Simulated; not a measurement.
## Carriers in Al2O3

How do electrons and holes move in Al2O3? Find the band edges, their curvature and the transport coefficients against doping.

Main program and level: unnamed code; DFT PBEsol, scalar-relativistic, plane waves, PAW; PAW set soft_1.

## (1) The structure

The structure is orthorhombic, space group Pnnm (No. 58). Conventional cell: a = 4.614 Å, b = 9.563 Å, c = 3.120 Å, α = 90.00°, β = 90.00°, γ = 90.00°. Nearest to Al lie 4 O at 1.68 to 1.82 Å. Nearest to O lie 3 Al at 1.82 Å. Nearest to O lie 2 Al at 1.68 Å. Farther neighbours and most contacts between anions are not listed.

## (2) A first look on a coarse mesh

A cheap first run: it tells metal from semiconductor and sets the mesh and the occupations of what follows.

File input.yaml:

```yaml
crystal:
  lattice:
    - [4.613777, 0.0, 0.0]
    - [0.0, 9.563279, 0.0]
    - [0.0, 0.0, 3.119862]
  atoms:
    - { symbol: Al, position: [0.517025, 0.324573, 0.5] }
    - { symbol: Al, position: [0.482975, 0.675427, 0.5] }
    - { symbol: Al, position: [0.017025, 0.175427, 0.0] }
    - { symbol: Al, position: [0.982975, 0.824573, 0.0] }
    - { symbol: O, position: [0.876365, 0.24695, 0.5] }
    - { symbol: O, position: [0.0, 0.0, 0.0] }
    - { symbol: O, position: [0.623635, 0.74695, 0.0] }
    - { symbol: O, position: [0.376365, 0.25305, 0.0] }
    - { symbol: O, position: [0.123635, 0.75305, 0.5] }
    - { symbol: O, position: [0.5, 0.5, 0.5] }
kpoints:
  mp_grid: { grid: [4, 2, 6] }
hamiltonian:
  xc: pbesol
  pseudopotentials: { kind: paw, paw: { folder: soft_1 }, xc_functional: pbe }
scf:
  occupations: { method: gaussian, width: 0.1 }
output:
  forces: true
  stress: true
  eigenvalues: true
basis:
  ecutwfc: 600.0
```

Run with:

```
dft run input.yaml --threads 4 --pin off --max-ram 10240MiB --backend cpu --events-out ev --progress --plain --runs-dir out
```

Numbers of over 12 decimals in the logs are rounded to 6 here.

Log:

```text
Engine: dft, aarch64-unknown-linux-gnu
Pseudopotentials: kind: paw
Pseudopotential: Al, paw, valence charge 3, recommended cutoff 420 eV (normal), soft_1/Al.paw
Pseudopotential: O, paw, valence charge 6, recommended cutoff 420 eV (normal), soft_1/O.paw
Functional definition: PBEsol
  exchange = pbesol_x
  correlation = pbesol_c
Crystal: 10 atoms, lattice volume = 137.657 Å³
Basis set: ecut = 600 eV, 4609 PW (Γ), exchange–correlation on 80×160×50 points (8 copies of the dense FFT grid, shifted against one another)
Bands: 34, of which v1, the nominal top of the filled ones, is band 24 counted from 1 (23 counted from 0)
Symmetry: 8 space group operations
Space group: Pnnm (ITA 58), of the structure as read, at distance tolerance 5.2e-5 Å
k-points: 24 of 48
Non-local potential: Al, projectors of the file, l = 0: 2, l = 1: 2, l = 2: 1
Non-local potential: O, projectors of the file, l = 0: 2, l = 1: 2, l = 2: 1
PAW form: soft (Blöchl's): semilocal exchange-correlation on the pseudo side does not see the compensation charge
PAW frozen core: Al, regenerated for the run's functional, and the local potential with it (the file was generated under x = pbe(κ = 0.804, μ = 0.219515), c = pbe(β = 0.066725))
PAW frozen core: O, regenerated for the run's functional, and the local potential with it (the file was generated under x = pbe(κ = 0.804, μ = 0.219515), c = pbe(β = 0.066725))
PAW one-centre angular grid: Al, 110 points (default); XC on 64 Gauss nodes
PAW one-centre angular grid: O, 110 points (default); XC on 64 Gauss nodes
Initial density: superposition of atomic densities (chi_scale 0.1, normalization cell, long waves kept (reshape's long-wave potential 0.01 eV rms))
Initial wavefunctions: pseudopotential atomic-orbital guess
Functional: x = pbesol(κ = 0.804, μ = 0.123457), c = pbesol(β = 0.046)
SCF iter   1: F=—  HF=-5482.399575 eV  |F-HF|=—  |Δ(HF+E_count)|=         —  Δρ=1.13e-1  dr2=1.89e1  ethr=3.10e-3  ⟨swp⟩=6.4  Hψ=3862  notcnv=0  defer=7
preconditioner: auto → Resta (q_TF=auto, 2.289 Å⁻¹)  ε∞=2.8  [insulator: Δε(μ)=5.598 eV  Ē_g=16.361 eV  σ=0.100 eV  W_gap=1.00  n_scr=22 (ndim 8)  ℏωp=21.9 eV  f_vac=0.059  D(μ)=0.00/eV (n_scr^D=0)  ε∞_Penn≈2.8]
SCF iter   2: F=—  HF=-5477.326558 eV  |F-HF|=—  |Δ(HF+E_count)|=    5.07e0  Δρ=4.52e-2  dr2=1.25e0  ethr=3.10e-3  ⟨swp⟩=3.7  Hψ=2084  notcnv=0  defer=70
SCF iter   3: F=—  HF=-5477.084141 eV  |F-HF|=—  |Δ(HF+E_count)|=   2.42e-1  Δρ=2.01e-2  dr2=4.26e-1  ethr=2.61e-3  ⟨swp⟩=2.0  Hψ=1078  notcnv=0  defer=65
automatic band count: iteration 3 solves 32 bands in place of 34: the levels show a gap, and the empty bands left out lie too high to hold charge; the band table lists the bands solved (type scf.n_extra_bands for more)
SCF iter   4: F=—  HF=-5477.041228 eV  |F-HF|=—  |Δ(HF+E_count)|=   4.29e-2  Δρ=5.34e-3  dr2=3.10e-2  ethr=8.88e-4  ⟨swp⟩=2.5  Hψ=1146  notcnv=0  defer=44
automatic band count: iteration 4 solves 31 bands in place of 32: the levels show a gap, and the empty bands left out lie too high to hold charge; the band table lists the bands solved (type scf.n_extra_bands for more)
SCF iter   5: F=—  HF=-5477.038957 eV  |F-HF|=—  |Δ(HF+E_count)|=   2.27e-3  Δρ=1.53e-3  dr2=3.38e-3  ethr=6.46e-5  ⟨swp⟩=2.8  Hψ=1473  notcnv=0  defer=45
SCF iter   6: F=—  HF=-5477.045402 eV  |F-HF|=—  |Δ(HF+E_count)|=   6.45e-3  Δρ=3.21e-4  dr2=2.72e-4  ethr=7.05e-6  ⟨swp⟩=2.0  Hψ=1188  notcnv=0  defer=23
automatic band count: iteration 6 solves 30 bands in place of 31: the levels show a gap, and the empty bands left out lie too high to hold charge; the band table lists the bands solved (type scf.n_extra_bands for more)
SCF iter   7: F=—  HF=-5477.046113 eV  |F-HF|=—  |Δ(HF+E_count)|=   7.11e-4  Δρ=5.75e-5  dr2=1.08e-5  ethr=5.67e-7  ⟨swp⟩=2.0  Hψ=1118  notcnv=0  defer=23
SCF iter   8: F=—  HF=-5477.046137 eV  |F-HF|=—  |Δ(HF+E_count)|=   2.33e-5  Δρ=1.41e-5  dr2=3.53e-7  ethr=2.25e-8  ⟨swp⟩=2.0  Hψ=1301  notcnv=0  defer=24
SCF iter   9: F=-5477.046138 eV  HF=-5477.046138 eV  |F-HF|=2.60e-8  |Δ(HF+E_count)|=   9.73e-7  Δρ=3.00e-6  dr2=1.23e-8  ethr=2.08e-10  ⟨swp⟩=10.5  Hψ=3758  notcnv=0
SCF 1 converged in 9 iterations: F = -5477.046138 eV  dr2 = 1.23e-8
  greatest PAW one-centre occupation: 0.857 electrons in one spin orbital (limit 2), on the O atom at site 9 (counted from 0), in its partial waves of l = 0
SCF converged after 9 iterations
Free energy (F): -5477.046138 eV
Harris-Foulkes:  -5477.046138 eV  (|F-HF|=2.60e-8)
Internal energy: -5477.046138 eV  (E = F + TS)
E sigma→0 (E₀):  -5477.046138 eV
Fermi energy:    4.426267 eV
--- Per-component energies (eV) ---
  E_band       = -194.074053
  E_kinetic    = 1119.023410
  E_local      = -3027.772736  (includes V_loc(G=0)·N_el)
  E_nonlocal   = 356.974805
  E_hartree    = 1151.088956
  E_xc         = -576.973911
  E_vxc        = -665.532653  (∫ρ·V_xc dr)
  E_paw        = -2773.278172  (= ΣΔE_a)
  E_vpaw       = -278.945912  (= ΣTr[D̂ρ^β])
  E_aug_tail   = 0.001181  (compensation charges beyond the density's cutoff)
  E_ewald      = -1726.397955
  E_core_change = 0.288284  (= ΣΔE_core)
  E_smearing   = -0.000000  (= −TS)
  E_closure    = -0.000000  (closes the sum)
  Σ components = -5477.046138   (vs F -5477.046138, Δ=0.00e0)
--- Forces (eV/Å), atoms counted from 1 ---
  atom   1  Al     0.04627445    -0.04011841     0.00000000
  atom   2  Al    -0.04627445     0.04011841     0.00000000
  atom   3  Al     0.04627445     0.04011841     0.00000000
  atom   4  Al    -0.04627445    -0.04011841     0.00000000
  atom   5  O     -0.15544081     0.07308975     0.00000000
  atom   6  O     -0.00000000     0.00000000     0.00000000
  atom   7  O      0.15544081     0.07308975     0.00000000
  atom   8  O     -0.15544081    -0.07308975     0.00000000
  atom   9  O      0.15544081    -0.07308975     0.00000000
  atom  10  O      0.00000000     0.00000000     0.00000000
  max |Σ_I F_I| component: 2.78e-17 eV/Å
--- Stress (GPa, compression-positive) ---
       -1.162438       0.000000       0.000000
        0.000000      -0.695128       0.000000
        0.000000       0.000000      -5.756447
  P = ⅓ Tr σ = -2.5380 GPa (-25.380 kbar)
--- Band table (eV; the first three rows and the last of 24) ---
  k-point 0: bands = [... 20 lower, 1.6612, 2.1944, 2.6496, 2.7118, 6.1398, 7.6692, 8.7662, 9.4901, ... 2 higher]
  k-point 1: bands = [... 20 lower, 1.7536, 2.1400, 2.2211, 2.3559, 7.0694, 8.3857, 9.3492, 10.2698, ... 2 higher]
  k-point 2: bands = [... 20 lower, 1.7651, 1.8074, 1.9127, 2.0342, 8.8683, 9.5426, 10.1102, 10.9460, ... 2 higher]
  k-point 23: bands = [... 20 lower, 1.6607, 1.6607, 1.9859, 1.9859, 9.7202, 9.7202, 10.6578, 10.6578, ... 2 higher]
```

Run time: 4.6 s. Hardware: 4 threads of Arm Neoverse V1, shared host; peak memory 0.58 GiB; 15 s of CPU time.

The column dr2 measures how far the density is from self-consistency, as an energy; F and HF (Harris–Foulkes) agree once it is small.

A gap read on the k-mesh alone can miss the band edges.

Numbers from this step:

```yaml
free_energy: -5477.0461 eV
pressure: -2.538 GPa
energy_per_atom: -547.7046 eV
volume_per_atom: 13.77 Å³/atom
vbm_k: 0, 0, 0
cbm_k: 0, 0, 0
gap_on_the_ground_state_mesh: 3.428 eV
direct_gap_on_the_ground_state_mesh: 3.428 eV
```

Force by atom:

| atom | x (eV/Å) | y (eV/Å) | z (eV/Å) | size |
| --- | --- | --- | --- | --- |
| Al1 | 0.046 | -0.040 | 0.000 | 0.061 |
| Al2 | -0.046 | 0.040 | 0.000 | 0.061 |
| Al3 | 0.046 | 0.040 | 0.000 | 0.061 |
| Al4 | -0.046 | -0.040 | 0.000 | 0.061 |
| O5 | -0.155 | 0.073 | 0.000 | 0.172 |
| O6 | 0.000 | 0.000 | 0.000 | 0.000 |
| O7 | 0.155 | 0.073 | 0.000 | 0.172 |
| O8 | -0.155 | -0.073 | 0.000 | 0.172 |
| O9 | 0.155 | -0.073 | 0.000 | 0.172 |
| O10 | 0.000 | 0.000 | 0.000 | 0.000 |

The cell starts stretched (-2.5 GPa), and the mesh shows a gap of 3.43 eV.

[end of part 1 of 4]

[Launcher and loader lines and one remark on files are left out of these logs.]

[Logs are printed without paths, hosts, clocks, repeated set-up lines and the standing remarks that a program may print on its own settings, such as how far it seeks lower states.]

[Hosts, paths, dates, database ids (printed as entryN), source tags and the programs' standing remarks are cut or masked in the printed files.]
